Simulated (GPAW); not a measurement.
## Cost against accuracy in the optics of BaTiO3

Settings are changed, step by step, from a base run on BaTiO3.

Method: DFT, LDA, plane-wave PAW (GPAW data sets), scalar-relativistic, RPA, optical limit, in GPAW 26.7.0.

### 1. The structure

Symmetry: Pm-3m, No. 221, cubic system. The conventional cell has a = 4.006 Å, b = 4.006 Å, c = 4.006 Å, α = 90.00°, β = 90.00°, γ = 90.00°. Nearest to Ba lie 12 O at 2.83 Å. Nearest to Ti lie 6 O at 2.00 Å. O has 2 Ti at 2.00 Å and 4 Ba at 2.83 Å nearest. Farther neighbours and most contacts between anions are not listed.

Coordinates:

```
Ba Ti O
1.0
     4.00600    0.00000    0.00000
     0.00000    4.00600    0.00000
     0.00000    0.00000    4.00600
Ba Ti O
1 1 3
Direct
  0.50000 0.50000 0.50000
  0.00000 0.00000 0.00000
  0.00000 0.00000 0.50000
  0.00000 0.50000 0.00000
  0.50000 0.00000 0.00000
```

### 2. Bands for the response

The response needs many more empty bands than the density does.

This step: DFT, LDA, plane-wave PAW (GPAW data sets), scalar-relativistic, bands at fixed density (GPAW 26.7.0).

Input file nscf.py:

```python
from ase.dft.bandgap import bandgap
from gpaw import GPAW, FermiDirac

calc = GPAW('gs.gpw').fixed_density(kpts={'size': (8, 8, 8), 'gamma': True}, nbands=74, convergence={'bands': 68},
                                    occupations=FermiDirac(0.001), txt='nscf.txt')
print('gap (eV)', bandgap(calc, output=None)[0])
print('direct gap (eV)', bandgap(calc, direct=True, output=None)[0])
print('top band over the Fermi level (eV)', min(calc.get_eigenvalues(kpt=k)[67] for k in range(len(calc.get_ibz_k_points()))) - calc.get_fermi_level())
calc.write('full.gpw', mode='all')
```

Launch:

```sh
$ OMP_NUM_THREADS=1 python nscf.py
```

Numbers of over 12 decimals in the logs are rounded to 6 here.

The log of the run:

```text
Diagonalizing LCAO Hamiltonian
Converting LCAO to pw mode
convergence criteria:
- Maximum integral of absolute [eigenst]ate change: 4e-08 eV^2 / valence electron
maximum number of iterations: 150

SCF iterations
|iter     |      energy | eigst |  dens |
|iter:   1||             | +3.53 |       |
|iter:   2||             | +2.37 |       |
|iter:   3||             | +1.31 |       |
[...]
|iter:  17||             | -6.88 |       |
|iter:  18||             | -7.27 |       |
|iter:  19||             | -7.65c|       |
SCF steps: 19
  __  _  _
 | _ |_)|_||  |
 |__||  | ||/\| - 26.7.0

Versions:
  Python: 3.12.14
  ASE:    3.29.0
  Numpy:  2.5.5
  Scipy:  1.18.1
  Libxc:  7.0.0

Input parameters:
  mode=PW(ecut=500.0),
  convergence={'bands': 68},
  gpts=array([21, 21, 21]),
  kpts=MonkhorstPack(size=(8, 8, 8), gamma=True),
  maxiter=150,
  nbands=74,
  occupations=Occupations(name='fermi-dirac', width=0.001, fixmagmom=False),
  parallel={},
  xc=XC(name='LDA')

--- standard output ---
gap (eV) 1.692037
direct gap (eV) 1.825307
top band over the Fermi level (eV) 37.722449
```

Wall time 2.4 min (1 thread of Arm Neoverse V1, shared host); peak memory 0.25 GiB.

This step gave:

* gap on the k-mesh: 1.692 eV
* direct gap on the mesh: 1.825 eV

### 3. Dielectric function, RPA

Transitions between filled and empty bands, summed over the zone, give the optical response, so mesh, band count and broadening shape it.

The induced potential is part of this response.

This step: DFT, LDA, plane-wave PAW (GPAW data sets), scalar-relativistic, RPA, optical limit (GPAW 26.7.0).

Input file df.py:

```python
from gpaw.response.df import DielectricFunction

df = DielectricFunction('full.gpw', frequencies={'type': 'nonlinear', 'domega0': 0.03, 'omega2': 8},
                        ecut=50,
                        eta=0.15,
                        nbands=68,
                        txt='df.txt')
for direction in ['x']:
    df.get_dielectric_function(xc='RPA', direction=direction, filename=f'df_{direction}.csv')
```

Launch:

```sh
$ OMP_NUM_THREADS=1 python df.py
```

The log of the run:

```text
Using integrator: PointIntegrator
NonLinearFrequencyDescriptor(from 0.000 to 99.342 eV, 540 points)
Nonperiodic BCs:  [False False False]
Using integrator: PointIntegrator
NonLinearFrequencyDescriptor(from 0.000 to 99.342 eV, 540 points)
Nonperiodic BCs:  [False False False]

Calculating chi0 body with:
    Ground state adapter containing:
    Number of spins: 1
    Number of kpoints: 512
    Number of irreducible kpoints: 35
    Number of completely occupied states: 20
    Number of partially occupied states: 20

    Linear response parametrization:
    q_c: [0.0, 0.0, 0.0]
[...]
Calculating chi0 optical extensions with:
    Ground state adapter containing:
    Number of spins: 1
    Number of kpoints: 512
    Number of irreducible kpoints: 35
    Number of completely occupied states: 20
    Number of partially occupied states: 20

    Linear response parametrization:
    Number of frequency points: 540
    Planewave cutoff: 50.0
    Number of bands: 68
    Number of planewaves: 57
    Broadening (eta): 0.15
Integrating chi0 head and wings.

Symmetries of q_c:
    Direct symmetries (Uq -> q): 48
    Indirect symmetries (TUq -> q): 0
In total 48 allowed symmetries.

35 groups of equivalent kpoints. 93.1640625% reduction.

Integral kind: spectral function wings
```

Elapsed: 20 s, on 1 thread; peak memory 0.36 GiB.

Numbers from this step:

```
electronic dielectric constant ε∞, mean over x, y and z (by symmetry where fewer were run) : 6.321
main peak of Im epsilon, first axis                                                        : 3.957 eV
```

Values under the direct gap are tails of Lorentzian lines. Im ε, E ∥ x against photon energy; read off at these points:

| photon energy (eV) | Im ε, E ∥ x |
| --- | --- |
| 0.00 | 0 |
| 0.50 | 0.0410 |
| 1.00 | 0.0981 |
| 1.50 | 0.234 |
| 2.00 | 0.890 |
| 2.50 | 2.24 |
| 3.00 | 3.70 |
| 3.30 | 5.24 |
| 3.50 | 4.49 |
| 3.94 | 7.32 |
| 4.00 | 7.29 |
| 4.50 | 5.39 |
| 5.00 | 3.77 |
| 5.50 | 2.76 |
| 6.00 | 3.17 |
| 6.50 | 3.34 |
| 7.00 | 4.50 |
| 7.27 | 4.97 |
| 7.50 | 4.37 |
| 8.00 | 3.86 |
| 8.50 | 4.42 |
| 9.00 | 4.85 |
| 9.50 | 3.71 |
| 10.00 | 3.75 |
| 10.50 | 3.71 |
| 11.00 | 2.55 |
| 11.50 | 2.26 |
| 12.00 | 1.75 |
| 12.50 | 1.30 |
| 13.00 | 0.951 |
| 13.50 | 0.813 |

### 4. Scissors of 0.4 eV

The gap is opened by hand; the transitions move up and the static response falls.

Changes to df.py since step 3:

```diff
@@ -6,2 +6,3 @@
                         nbands=68,
+                        eshift=0.4,
                         txt='df.txt')
```

Launch:

```sh
$ OMP_NUM_THREADS=1 python df.py
```

The log of the run:

```text
Using integrator: PointIntegrator
NonLinearFrequencyDescriptor(from 0.000 to 99.342 eV, 540 points)
Nonperiodic BCs:  [False False False]
Using integrator: PointIntegrator
NonLinearFrequencyDescriptor(from 0.000 to 99.342 eV, 540 points)
Nonperiodic BCs:  [False False False]

Calculating chi0 body with:
    Ground state adapter containing:
    Number of spins: 1
    Number of kpoints: 512
    Number of irreducible kpoints: 35
    Number of completely occupied states: 20
    Number of partially occupied states: 20

    Linear response parametrization:
    q_c: [0.0, 0.0, 0.0]
[...]
Calculating chi0 optical extensions with:
    Ground state adapter containing:
    Number of spins: 1
    Number of kpoints: 512
    Number of irreducible kpoints: 35
    Number of completely occupied states: 20
    Number of partially occupied states: 20

    Linear response parametrization:
    Number of frequency points: 540
    Planewave cutoff: 50.0
    Number of bands: 68
    Number of planewaves: 57
    Broadening (eta): 0.15
Integrating chi0 head and wings.

Symmetries of q_c:
    Direct symmetries (Uq -> q): 48
    Indirect symmetries (TUq -> q): 0
In total 48 allowed symmetries.

35 groups of equivalent kpoints. 93.1640625% reduction.

Integral kind: spectral function wings
```

Elapsed: 20 s, on 1 thread; peak memory 0.36 GiB.

This step gave:

| Quantity | Value |
| --- | --- |
| electronic dielectric constant ε∞, mean over x, y and z (by symmetry where fewer were run) | 5.954 |
| main peak of Im epsilon, first axis | 4.358 eV |

The runs together. Im ε against photon energy; read off at these points:

| photon energy (eV) | base run | scissors of 0.4 eV |
| --- | --- | --- |
| 0.000 | 0 | 0 |
| 0.250 | 0.0197 | 0.0141 |
| 0.500 | 0.0410 | 0.0290 |
| 0.750 | 0.0659 | 0.0457 |
| 1.000 | 0.0981 | 0.0654 |
| 1.250 | 0.146 | 0.0906 |
| 1.500 | 0.234 | 0.126 |
| 1.750 | 0.498 | 0.183 |
| 2.000 | 0.890 | 0.310 |
| 2.250 | 1.33 | 0.698 |
| 2.500 | 2.24 | 0.974 |
| 2.750 | 2.81 | 1.59 |
| 3.000 | 3.70 | 2.56 |
| 3.250 | 5.13 | 3.04 |
| 3.302 | 5.24 | 3.26 |
| 3.500 | 4.49 | 4.09 |
| 3.750 | 6.27 | 5.09 |
| 3.936 | 7.32 | 4.51 |
| 4.000 | 7.29 | 4.82 |
| 4.250 | 6.90 | 7.04 |
| 4.380 | 6.13 | 7.33 |
| 4.500 | 5.39 | 7.19 |
| 4.750 | 4.01 | 6.31 |
| 5.000 | 3.77 | 4.80 |
| 5.250 | 3.06 | 3.93 |
| 5.500 | 2.76 | 3.63 |
| 5.750 | 2.82 | 2.80 |
| 6.000 | 3.17 | 2.64 |
| 6.250 | 3.10 | 3.15 |
| 6.500 | 3.34 | 3.09 |
| 6.750 | 4.14 | 3.20 |
| 7.000 | 4.50 | 3.52 |
| 7.250 | 4.96 | 4.42 |
| 7.500 | 4.37 | 4.69 |
| 7.670 | 3.97 | 4.98 |
| 7.750 | 3.95 | 4.86 |
| 8.000 | 3.86 | 4.07 |
| 8.250 | 4.60 | 3.90 |
| 8.500 | 4.42 | 4.12 |
| 8.750 | 4.54 | 4.55 |
| 9.000 | 4.85 | 4.39 |
| 9.250 | 3.92 | 4.69 |
| 9.500 | 3.71 | 4.60 |
| 9.750 | 3.94 | 3.67 |
| 10.000 | 3.75 | 3.82 |
| 10.250 | 3.45 | 3.91 |
| 10.500 | 3.71 | 3.54 |
| 10.750 | 2.78 | 3.77 |
| 11.000 | 2.55 | 3.24 |
| 11.250 | 2.68 | 2.58 |
| 11.500 | 2.26 | 2.61 |
| 11.750 | 2.24 | 2.54 |
| 12.000 | 1.75 | 2.29 |
| 12.250 | 1.49 | 2.02 |
| 12.500 | 1.30 | 1.65 |
| 12.750 | 1.09 | 1.41 |
| 13.000 | 0.951 | 1.23 |
| 13.250 | 0.878 | 1.01 |
| 13.500 | 0.813 | 0.904 |
| 13.750 | 0.896 | 0.859 |

ε∞ goes from 6.32 to 5.95 and the main peak goes from 3.96 to 4.36 eV, at about the same cost with the bands' step included (this step alone took 20 s, against 20 s).

### 5. Scissors of 0.8 eV

Changes to df.py since step 4:

```diff
@@ -6,3 +6,3 @@
                         nbands=68,
-                        eshift=0.4,
+                        eshift=0.8,
                         txt='df.txt')
```

Launch:

```sh
$ OMP_NUM_THREADS=1 python df.py
```

The log of the run:

```text
Using integrator: PointIntegrator
NonLinearFrequencyDescriptor(from 0.000 to 99.342 eV, 540 points)
Nonperiodic BCs:  [False False False]
Using integrator: PointIntegrator
NonLinearFrequencyDescriptor(from 0.000 to 99.342 eV, 540 points)
Nonperiodic BCs:  [False False False]

Calculating chi0 body with:
    Ground state adapter containing:
    Number of spins: 1
    Number of kpoints: 512
    Number of irreducible kpoints: 35
    Number of completely occupied states: 20
    Number of partially occupied states: 20

    Linear response parametrization:
    q_c: [0.0, 0.0, 0.0]
[...]
Calculating chi0 optical extensions with:
    Ground state adapter containing:
    Number of spins: 1
    Number of kpoints: 512
    Number of irreducible kpoints: 35
    Number of completely occupied states: 20
    Number of partially occupied states: 20

    Linear response parametrization:
    Number of frequency points: 540
    Planewave cutoff: 50.0
    Number of bands: 68
    Number of planewaves: 57
    Broadening (eta): 0.15
Integrating chi0 head and wings.

Symmetries of q_c:
    Direct symmetries (Uq -> q): 48
    Indirect symmetries (TUq -> q): 0
In total 48 allowed symmetries.

35 groups of equivalent kpoints. 93.1640625% reduction.

Integral kind: spectral function wings
```

The job ended after 20 s (1 thread; peak memory 0.36 GiB).

This step gave:

| Quantity | Value |
| --- | --- |
| electronic dielectric constant ε∞, mean over x, y and z (by symmetry where fewer were run) | 5.644 |
| main peak of Im epsilon, first axis | 4.760 eV |

The runs together. The Im ε by photon energy; read off at these points:

| photon energy (eV) | base run | scissors of 0.8 eV |
| --- | --- | --- |
| 0.000 | 0 | 0 |
| 0.250 | 0.0197 | 0.0106 |
| 0.500 | 0.0410 | 0.0216 |
| 0.750 | 0.0659 | 0.0336 |
| 1.000 | 0.0981 | 0.0472 |
| 1.250 | 0.146 | 0.0634 |
| 1.500 | 0.234 | 0.0837 |
| 1.750 | 0.498 | 0.111 |
| 2.000 | 0.890 | 0.152 |
| 2.250 | 1.33 | 0.226 |
| 2.500 | 2.24 | 0.430 |
| 2.750 | 2.81 | 0.866 |
| 3.000 | 3.70 | 1.22 |
| 3.250 | 5.13 | 2.04 |
| 3.302 | 5.24 | 2.26 |
| 3.500 | 4.49 | 2.75 |
| 3.750 | 6.27 | 3.50 |
| 3.936 | 7.32 | 4.32 |
| 4.000 | 7.29 | 4.83 |
| 4.250 | 6.90 | 4.61 |
| 4.500 | 5.39 | 5.76 |
| 4.750 | 4.01 | 7.35 |
| 5.000 | 3.77 | 7.07 |
| 5.250 | 3.06 | 5.73 |
| 5.500 | 2.76 | 4.24 |
| 5.750 | 2.82 | 3.85 |
| 6.000 | 3.17 | 3.28 |
| 6.250 | 3.10 | 2.79 |
| 6.500 | 3.34 | 2.67 |
| 6.750 | 4.14 | 3.22 |
| 7.000 | 4.50 | 3.08 |
| 7.250 | 4.96 | 3.30 |
| 7.500 | 4.37 | 3.90 |
| 7.750 | 3.95 | 4.46 |
| 8.000 | 3.86 | 4.91 |
| 8.087 | 4.06 | 4.97 |
| 8.250 | 4.60 | 4.55 |
| 8.500 | 4.42 | 3.96 |
| 8.750 | 4.54 | 3.83 |
| 9.000 | 4.85 | 4.48 |
| 9.250 | 3.92 | 4.43 |
| 9.500 | 3.71 | 4.44 |
| 9.750 | 3.94 | 4.82 |
| 10.000 | 3.75 | 4.11 |
| 10.250 | 3.45 | 3.67 |
| 10.500 | 3.71 | 3.92 |
| 10.750 | 2.78 | 3.82 |
| 11.000 | 2.55 | 3.42 |
| 11.250 | 2.68 | 3.90 |
| 11.500 | 2.26 | 2.90 |
| 11.750 | 2.24 | 2.54 |
| 12.000 | 1.75 | 2.67 |
| 12.250 | 1.49 | 2.32 |
| 12.500 | 1.30 | 2.31 |
| 12.750 | 1.09 | 1.82 |
| 13.000 | 0.951 | 1.55 |
| 13.250 | 0.878 | 1.34 |
| 13.500 | 0.813 | 1.14 |
| 13.750 | 0.896 | 0.974 |

ε∞ goes from 6.32 to 5.64 and the main peak goes from 3.96 to 4.76 eV, at about the same cost with the bands' step included (this step alone took 20 s, against 20 s).

### 6. Scissors of 1.2 eV

Changes to df.py since step 5:

```diff
@@ -6,3 +6,3 @@
                         nbands=68,
-                        eshift=0.8,
+                        eshift=1.2,
                         txt='df.txt')
```

Launch:

```sh
$ OMP_NUM_THREADS=1 python df.py
```

The log of the run:

```text
Using integrator: PointIntegrator
NonLinearFrequencyDescriptor(from 0.000 to 99.342 eV, 540 points)
Nonperiodic BCs:  [False False False]
Using integrator: PointIntegrator
NonLinearFrequencyDescriptor(from 0.000 to 99.342 eV, 540 points)
Nonperiodic BCs:  [False False False]

Calculating chi0 body with:
    Ground state adapter containing:
    Number of spins: 1
    Number of kpoints: 512
    Number of irreducible kpoints: 35
    Number of completely occupied states: 20
    Number of partially occupied states: 20

    Linear response parametrization:
    q_c: [0.0, 0.0, 0.0]
[...]
Calculating chi0 optical extensions with:
    Ground state adapter containing:
    Number of spins: 1
    Number of kpoints: 512
    Number of irreducible kpoints: 35
    Number of completely occupied states: 20
    Number of partially occupied states: 20

    Linear response parametrization:
    Number of frequency points: 540
    Planewave cutoff: 50.0
    Number of bands: 68
    Number of planewaves: 57
    Broadening (eta): 0.15
Integrating chi0 head and wings.

Symmetries of q_c:
    Direct symmetries (Uq -> q): 48
    Indirect symmetries (TUq -> q): 0
In total 48 allowed symmetries.

35 groups of equivalent kpoints. 93.1640625% reduction.

Integral kind: spectral function wings
```

Wall time 20 s (1 thread); peak memory 0.36 GiB.

Read-outs, printed or worked out from the files:

- electronic dielectric constant ε∞, mean over x, y and z (by symmetry where fewer were run): 5.380
- main peak of Im epsilon, first axis: 5.162 eV

The runs together. Table of Im ε by photon energy; read off at these points:

| photon energy (eV) | base run | scissors of 1.2 eV |
| --- | --- | --- |
| 0.00 | 0 | 0 |
| 0.50 | 0.0410 | 0.0167 |
| 1.00 | 0.0981 | 0.0357 |
| 1.50 | 0.234 | 0.0607 |
| 2.00 | 0.890 | 0.0996 |
| 2.50 | 2.24 | 0.180 |
| 3.00 | 3.70 | 0.613 |
| 3.30 | 5.24 | 0.983 |
| 3.50 | 4.49 | 1.46 |
| 3.94 | 7.32 | 2.81 |
| 4.00 | 7.29 | 2.91 |
| 4.50 | 5.39 | 5.23 |
| 5.00 | 3.77 | 6.73 |
| 5.17 | 3.40 | 7.34 |
| 5.50 | 2.76 | 6.64 |
| 6.00 | 3.17 | 3.96 |
| 6.50 | 3.34 | 2.91 |
| 7.00 | 4.50 | 3.00 |
| 7.27 | 4.97 | 3.12 |
| 7.50 | 4.37 | 3.15 |
| 8.00 | 3.86 | 4.31 |
| 8.50 | 4.42 | 4.93 |
| 9.00 | 4.85 | 3.94 |
| 9.50 | 3.71 | 4.62 |
| 10.00 | 3.75 | 4.63 |
| 10.50 | 3.71 | 3.78 |
| 11.00 | 2.55 | 3.94 |
| 11.50 | 2.26 | 3.61 |
| 12.00 | 1.75 | 2.68 |
| 12.50 | 1.30 | 2.64 |
| 13.00 | 0.951 | 2.15 |
| 13.50 | 0.813 | 1.45 |

ε∞ goes from 6.32 to 5.38 and the main peak goes from 3.96 to 5.16 eV, at about the same cost with the bands' step included (this step alone took 20 s, against 20 s).

The most distinct maxima of the Im ε (base run) lie at 3.94, 7.27 and 9.02 eV, the highest at 3.94 eV. 

### 7. Scissors of 1.6 eV

Changes to df.py since step 6:

```diff
@@ -6,3 +6,3 @@
                         nbands=68,
-                        eshift=1.2,
+                        eshift=1.6,
                         txt='df.txt')
```

Launch:

```sh
$ OMP_NUM_THREADS=1 python df.py
```

The log of the run:

```text
Using integrator: PointIntegrator
NonLinearFrequencyDescriptor(from 0.000 to 99.342 eV, 540 points)
Nonperiodic BCs:  [False False False]
Using integrator: PointIntegrator
NonLinearFrequencyDescriptor(from 0.000 to 99.342 eV, 540 points)
Nonperiodic BCs:  [False False False]

Calculating chi0 body with:
    Ground state adapter containing:
    Number of spins: 1
    Number of kpoints: 512
    Number of irreducible kpoints: 35
    Number of completely occupied states: 20
    Number of partially occupied states: 20

    Linear response parametrization:
    q_c: [0.0, 0.0, 0.0]
[...]
Calculating chi0 optical extensions with:
    Ground state adapter containing:
    Number of spins: 1
    Number of kpoints: 512
    Number of irreducible kpoints: 35
    Number of completely occupied states: 20
    Number of partially occupied states: 20

    Linear response parametrization:
    Number of frequency points: 540
    Planewave cutoff: 50.0
    Number of bands: 68
    Number of planewaves: 57
    Broadening (eta): 0.15
Integrating chi0 head and wings.

Symmetries of q_c:
    Direct symmetries (Uq -> q): 48
    Indirect symmetries (TUq -> q): 0
In total 48 allowed symmetries.

35 groups of equivalent kpoints. 93.1640625% reduction.

Integral kind: spectral function wings
```

Elapsed: 20 s, on 1 thread; peak memory 0.36 GiB.

This step gave:

```
electronic dielectric constant ε∞, mean over x, y and z (by symmetry where fewer were run) : 5.151
main peak of Im epsilon, first axis                                                        : 5.565 eV
```

[end of part 1 of 2]

[Machine, clock and banner lines and Python warnings are left out of the logs.]

[Logs are printed without paths, hosts, clocks, repeated set-up lines and the standing remarks that a program may print on its own settings, such as how far it seeks lower states.]

[Hosts, paths, dates, database ids (printed as entryN), source tags and the programs' standing remarks are cut or masked in the printed files.]
